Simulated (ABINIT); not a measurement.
Planning a run of ABINIT 10.8.3 on Te2W (P6_3/mmc). The input:

```
acell 3*1.0 Angstrom
rprim 
  3.561546647824 -0.000000000006 0.000000000000
  -1.780773323907 3.084389873782 0.000000000000
  0.000000000000 0.000000000000 14.847225700000
ntypat 2
znucl 52 74
natom 6
typat 1 1 1 1 2 2
xred 
  0.333333333333 0.666666666667 0.870815100000
  0.666666666667 0.333333333333 0.129184900000
  0.666666666667 0.333333333333 0.370815100000
  0.333333333333 0.666666666667 0.629184900000
  0.333333333333 0.666666666667 0.250000000000
  0.666666666667 0.333333333333 0.750000000000
pp_dirpath "pseudos"
pseudos "Te.upf, W.upf"
ecut 27
ngkpt 3 3 1
nshiftk 1
shiftk 0 0 0
kptopt 1
chksymbreak 0
istwfk *1
occopt 1
irdwfk 1
optdriver 3
nband 139
ecuteps 3.9
inclvkb 2
awtr 1
symchi 1
indata_prefix "in"
outdata_prefix "out"
tmpdata_prefix "tmp"
```

```sh
OMP_NUM_THREADS=1 mpirun -n 4 abinit run.abi > log
```

Question: Estimate wall time and host memory on 4 MPI ranks of Arm Neoverse V1, shared host.

It took 46 s; on shared hardware allow 23 s to 91 s. Peak host memory was 1.2 GiB.

[Paths, hosts, dates, memory and timing lines, banners, echoed tables and standing remarks are left out of the program output.]

[Logs are printed without paths, hosts, clocks, repeated set-up lines and the standing remarks that a program may print on its own settings, such as how far it seeks lower states.]

[Runs of the session that timed out or met a known fault of the program may be left out.]

[Hosts, paths, dates, database ids (printed as entryN), source tags and the programs' standing remarks are cut or masked in the printed files.]

[G0W0 gaps are taken among the corrected bands and points alone; a level outside them can change the order at an edge.]

[Where the unnamed code stands beside ABINIT at settings called matched, ABINIT's density can come from a denser mesh and the files from another edition; pairs whose starting gaps differed by over 0.03 eV were left out, so agreement reads better than it is.]
